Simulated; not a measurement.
# Al2O3 (R-3c): Mo_Al, q = 0, part 2 of 2

Aim: the structure, spin and electronic states of Mo_Al in Al2O3 (R-3c) with charge 0. The model is a cell of 80 host atoms with 1 Al taken out and 1 Mo put in.

Plane-wave PAW DFT, PBEsol; relaxation and single points of a defect supercell.

So far: Starting point; Relaxation, PBEsol.

## Step 3: Levels and charges at this geometry

Level of this step: plane-wave PAW DFT, PBEsol; single point of a neutral defect supercell on the structure relaxed with PBEsol; PAW set soft_1.

The relaxed structure is kept and the sampling changed to a 2×2×2 shifted mesh. This run also reports how far each state near the gap is spread, and the spin density at the nuclei.

The sampling is now a 2×2×2 shifted mesh.

q0_M3.point/input.yaml

```yaml
crystal:
  checkpoint: "../q0_M3.relax.run"
  host: checkpoint
basis:
  ecutwfc: 420
  xc_grid: 2
hamiltonian:
  xc: pbesol
  pseudopotentials: { kind: paw, paw: { folder: soft_1 }, xc_functional: pbe }
kpoints:
  mp_grid: { grid: [2, 2, 2], shift: [0.5, 0.5, 0.5] }
magnetization:
  spin_polarized: true
  initial_magnetization: 3
  spin_locking: { lock_magnetization: hard }
scf:
  occupations: { method: fermi_dirac, width: 0.01 }
  max_iter: 80
output:
  forces: true
  eigenvalues: true
  charged_corrections:
    epsilon: [3.29, 3.29, 3.26]
    static_epsilon: [9.66, 9.66, 11.75]
    defect_position: [0.426023, 0.426023, 0.426023]
  eigenstates: { localisation: true }
  populations: true
  efg: {}
checkpoint:
  read: "../q0_M3.relax.run"
  write: "../q0_M3.point.run"
  compress: false
  write_wavefunctions: false
  write_every: 100000
```

Run with:

```bash
dft run input.yaml --threads 4 --pin off --max-ram 15073MiB --backend cpu --events-out ev --progress --plain --runs-dir out
```

Numbers of over 12 decimals in the logs are rounded to 6 here.

Output:

```text
[...]
crystal.checkpoint: the structure is that of <dir>, a `relax` run, at its step 5: its result, under pbesol at a charge of 0 e; 80 atoms read, 1 with a starting moment; crystal.structure_sha256 for this input is
Mo: output.efg is read without spin–orbit coupling, which moves field gradients at and beside such atoms by some per cent and up to a factor of two; PAW files take it under magnetization.noncollinear and magnetization.spin_orbit
[...]
Crystal: 80 atoms, lattice volume = 684.717 Å³
Basis set: ecut = 420 eV, 13355 PW (Γ), exchange–correlation on 144×144×144 points (8 copies of the dense FFT grid, shifted against one another)
Bands: 279, of which v1, the nominal top of the filled ones, is band 198 counted from 1 (197 counted from 0)
Symmetry: 1 space group operations
[...]
k-points: 4 of 8 (time reversal used)
[...]
Stability of the state it starts from, as read at its close in the collinear treatment: not read negative (Ritz values of 1 − χ₀K, real part plus size of imaginary part, from 1.1 to 1.4, by its mixing steps under no symmetry); [...]
Starting moments: Σ|m| = 3 μB on 1 of 80 sites; this step starts from the density that it was given
[...]
iter 1 solved again at ethr=1.75e-7 eV; its pass at ethr=3.10e-3 eV (dr2=6.93e-4 eV) is discarded
[...]
SCF iter   6: F=-48198.302601 eV  HF=-48198.302601 eV  |F-HF|=2.37e-9  |Δ(HF+E_count)|=   5.97e-9  Δρ=6.55e-7 (↑6.53e-7 ↓6.55e-7)  dr2=1.08e-8  dr2_m=8.55e-11  M=3.000 μB ∫|m|=3.098 μB  ethr=2.53e-11  ⟨swp⟩=10.2  Hψ=8539  notcnv=0
SCF 1 converged in 6 iterations: F = -48198.302601 eV  dr2 = 1.08e-8
[...]
SCF converged after 6 iterations
[...]
Magnetization: 3.0000 μB (199.0000 up, 196.0000 down)
Absolute magnetization: 3.1087 μB (∫|ρ↑−ρ↓|, with the PAW one-centre terms)
[...]
Per-site moments (μB) at R_I (Å): [(0.000569686, 0.761718), (1.502304, 0.835779), (0.000123699, 0.767027), [... 77 left out ...]
Free energy (F): -48198.302601 eV
[...]
Internal energy: -48198.302601 eV  (E = F + TS)
E sigma→0 (E₀):  -48198.302601 eV
Fermi energy:    11.945709 (↑ 12.633962, ↓ 10.290080) eV
[...]
--- Forces (eV/Å), atoms counted from 1 ---
  atom   1  Al    -0.00057588     0.00006655     0.00054367
  atom   2  Mo    -0.00285568     0.00110741    -0.00212499
  [... 15 atoms left out ...]
  atom  18  O      0.00303644     0.00505848    -0.00277521
  [... 1 atom left out ...]
  atom  20  O     -0.01471047     0.00222459     0.00794353
  [... 4 atoms left out ...]
  atom  25  O      0.00379306    -0.00478469    -0.00293580
  atom  26  O      0.01186073     0.01154322     0.00852069
  [... 6 atoms left out ...]
  atom  33  Al     0.00507290     0.00264389     0.00181312
  [... 13 atoms left out ...]
  atom  47  O     -0.00519896     0.00011269    -0.00411121
  [... 1 atom left out ...]
  atom  49  O      0.00489064    -0.01396710     0.00811093
  [... 3 atoms left out ...]
  atom  53  Al    -0.00257317     0.00192702     0.00393432
  [... 27 atoms left out ...]
  max |Σ_I F_I| component: 2.70e-6 eV/Å
--- PAW observables at the nuclei: V_zz in 10²¹ V/m², potentials from the cell's mean, atoms counted from 1 ---
  atom   1  Al V_zz =    +1.107865   η = 0.0006   by run symmetry: allowed
            electrostatic potential = -1231.622034 V   contact ρ = 10081.831497 e/Å³   contact ρ_s (e/Å³): all electrons -0.024380, valence -0.023911
  atom   2  Mo V_zz =    +1.140123   η = 0.0035   by run symmetry: allowed
[...]
atom  18  O  V_zz =    -3.908064   η = 0.4224   by run symmetry: allowed
[...]
atom  20  O  V_zz =    -3.499113   η = 0.5117   by run symmetry: allowed
[...]
atom  25  O  V_zz =    -3.908742   η = 0.4221   by run symmetry: allowed
[...]
atom  26  O  V_zz =    -3.498180   η = 0.5128   by run symmetry: allowed
[...]
atom  33  Al V_zz =    -0.477710   η = 0.4060   by run symmetry: allowed
[...]
atom  47  O  V_zz =    -3.907871   η = 0.4221   by run symmetry: allowed
[...]
atom  49  O  V_zz =    -3.498713   η = 0.5128   by run symmetry: allowed
[...]
atom  53  Al V_zz =    -0.478236   η = 0.4084   by run symmetry: allowed
[...]
--- Band table (eV; the first three rows and the last of 8) ---
[...]
[... further k-points left out ...]
--- Löwdin populations: 80 sites ---
  site symbol       q [e]    m [muB]
     0     Al      1.7672     0.0071
     1     Mo     12.8553     2.6183
  [... 15 atoms left out ...]
    17      O      6.7246     0.0330
  [... 1 atom left out ...]
    19      O      6.7266     0.0502
  [... 4 atoms left out ...]
    24      O      6.7246     0.0330
    25      O      6.7266     0.0502
  [... 6 atoms left out ...]
    32     Al      1.7644     0.0047
  [... 13 atoms left out ...]
    46      O      6.7246     0.0330
  [... 1 atom left out ...]
    48      O      6.7266     0.0502
  [... 3 atoms left out ...]
    52     Al      1.7644     0.0047
  [... 27 atoms left out ...]
  spilling = 0.007707 (of n_electrons = 395.000000)
```

It took 2 min on 4 threads of Arm Neoverse V2, shared host; peak memory 4.1 GiB.

In the SCF lines HF is the Harris–Foulkes energy and dr2 the Hartree energy of the density residual, in eV; the loop may stop once dr2 is under the threshold and the program's other checks hold. Hψ counts applications of the Hamiltonian.

Under PBEsol at a 2×2×2 shifted mesh the largest force component on this structure is 0.01 eV/Å.

States next to the filling edge at the first k-point, on the run's own zero (eigenstates.tsv). The participation number counts the atoms that a state is spread over, of 80; bands count from 0.

```tsv
spin	band	energy (eV)	occupation	participation	largest share on	share
down	190	7.544	1.00	28.1	O35	0.08
down	191	7.556	1.00	45.2	O70	0.03
down	192	7.599	1.00	43.2	O18	0.04
down	193	7.625	1.00	44.8	O38	0.03
down	194	7.766	1.00	48.1	O76	0.03
down	195	7.769	1.00	41.5	O80	0.05
down	196	12.820	0.00	2.1	Mo2	0.68
down	197	12.830	0.00	2.1	Mo2	0.68
down	198	12.892	0.00	2.2	Mo2	0.66
down	199	14.215	0.00	79.1	O16	0.01
down	200	15.677	0.00	3.0	Mo2	0.56
up	193	7.609	1.00	44.9	O57	0.03
up	194	7.753	1.00	44.1	O76	0.05
up	195	7.754	1.00	49.3	O80	0.03
up	196	10.958	1.00	2.2	Mo2	0.67
up	197	10.971	1.00	2.2	Mo2	0.67
up	198	11.065	1.00	2.2	Mo2	0.66
up	199	14.182	0.00	79.2	O16	0.01
up	200	14.848	0.00	2.8	Mo2	0.58
up	201	14.856	0.00	2.8	Mo2	0.58
up	202	15.650	0.00	77.8	O18	0.02
up	203	16.685	0.00	69.4	Al1	0.02
```

Under PBEsol at the first k-point of a 2×2×2 shifted mesh, the highest filled state is spin up, spread over 2 of 80 atoms, and the lowest empty one, 1.75 eV above it, is spin down, spread over 2 of 80 atoms.

Valence electrons by atom (Löwdin), nearest atoms first, with the excess over far atoms of the same element, which can also hold differences between inequivalent host sites (the log counts sites from 0):

```tsv
atom	distance from the centre (Å)	electrons	excess
Mo2	0.01	12.855	-
O20	2.02	6.727	-0.048
O26	2.03	6.727	-0.048
O49	2.03	6.727	-0.048
O25	2.07	6.725	-0.050
O18	2.08	6.725	-0.050
O47	2.09	6.725	-0.050
Al1	2.69	1.767	0.023
```

The largest moments in the atoms' spheres: Mo2 1.50, O49 0.04, O20 0.04, O26 0.04, O47 0.03, O18 0.03 μB.

Contact couplings A = (2/3) μ0 ge μB gN μN ρs / (2S h), for each element's most abundant magnetic isotope:

```tsv
atom	isotope	distance from the centre (Å)	contact spin density (e/Å³)	A (MHz)
Mo2	95Mo	0.01	-5.03	72.7
Al54	27Al	3.54	0.123	7.1
Al34	27Al	3.53	0.123	7.1
Al64	27Al	3.54	0.123	7.1
Al41	27Al	3.28	0.119	6.9
Al21	27Al	3.27	0.119	6.9
Al11	27Al	3.26	0.119	6.9
Al44	27Al	3.54	0.0974	5.6
Al14	27Al	3.53	0.0973	5.6
Al24	27Al	3.53	0.0973	5.6
```

## Step 4: Results

| Property | Result |
| --- | --- |
| charge | 0 |
| total moment | 3.00 μB, locked in the input |
| energy gained in the first finished relaxation of this state as set up | 3.97 eV, from the randomly displaced start |
| largest displacement from the ideal sites | 0.16 Å |
| neighbours of Mo2 | O 2.03, O 2.03, O 2.03, O 2.08, O 2.08, O 2.08 Å |
| move of Mo2 off its site | 0.01 Å |
| highest filled state at the first k-point | spin up, spread over 2 of 80 atoms |
| lowest empty state at the first k-point | 1.75 eV above it, spin down, spread over 2 of 80 atoms |
| largest contact hyperfine coupling | 73 MHz (95Mo, Mo2) |

At charge 0 the cell relaxes by 3.97 eV from its start (a figure that depends in part on that start) in its first finished relaxation; after the last one (PBEsol) atoms stand up to 0.16 Å from the ideal sites; at the first k-point the highest filled state is spread over 2 of 80 atoms and the lowest empty one lies 1.75 eV above it. place-levels (PBEsol) holds charge 0 at 3 μB (lowest) and 1 μB (0.61 eV over the lowest), and puts (+1/0) at 2.71 eV and (0/−1) at 5.45 eV above the valence top, with a gap of 6.04 eV. The energy fell by 3.974 eV from the randomly displaced start; against the sites as typed, O49 ends farthest off, by 0.16 Å, once the mean shift is taken out. Limits: PBEsol makes the gap too small and tends to spread out bound carriers.

[Logs are printed without paths, hosts, clocks, repeated set-up lines and the standing remarks that a program may print on its own settings, such as how far it seeks lower states.]

[Hosts, paths, dates, database ids (printed as entryN), source tags and the programs' standing remarks are cut or masked in the printed files.]

[A defect's name tells the site on which it was built; relaxed atoms can leave that site.]

[For some hosts the program warned that the k-mesh of the response run may be too coarse for force constants and the static dielectric constant; such warnings are not shown here.]
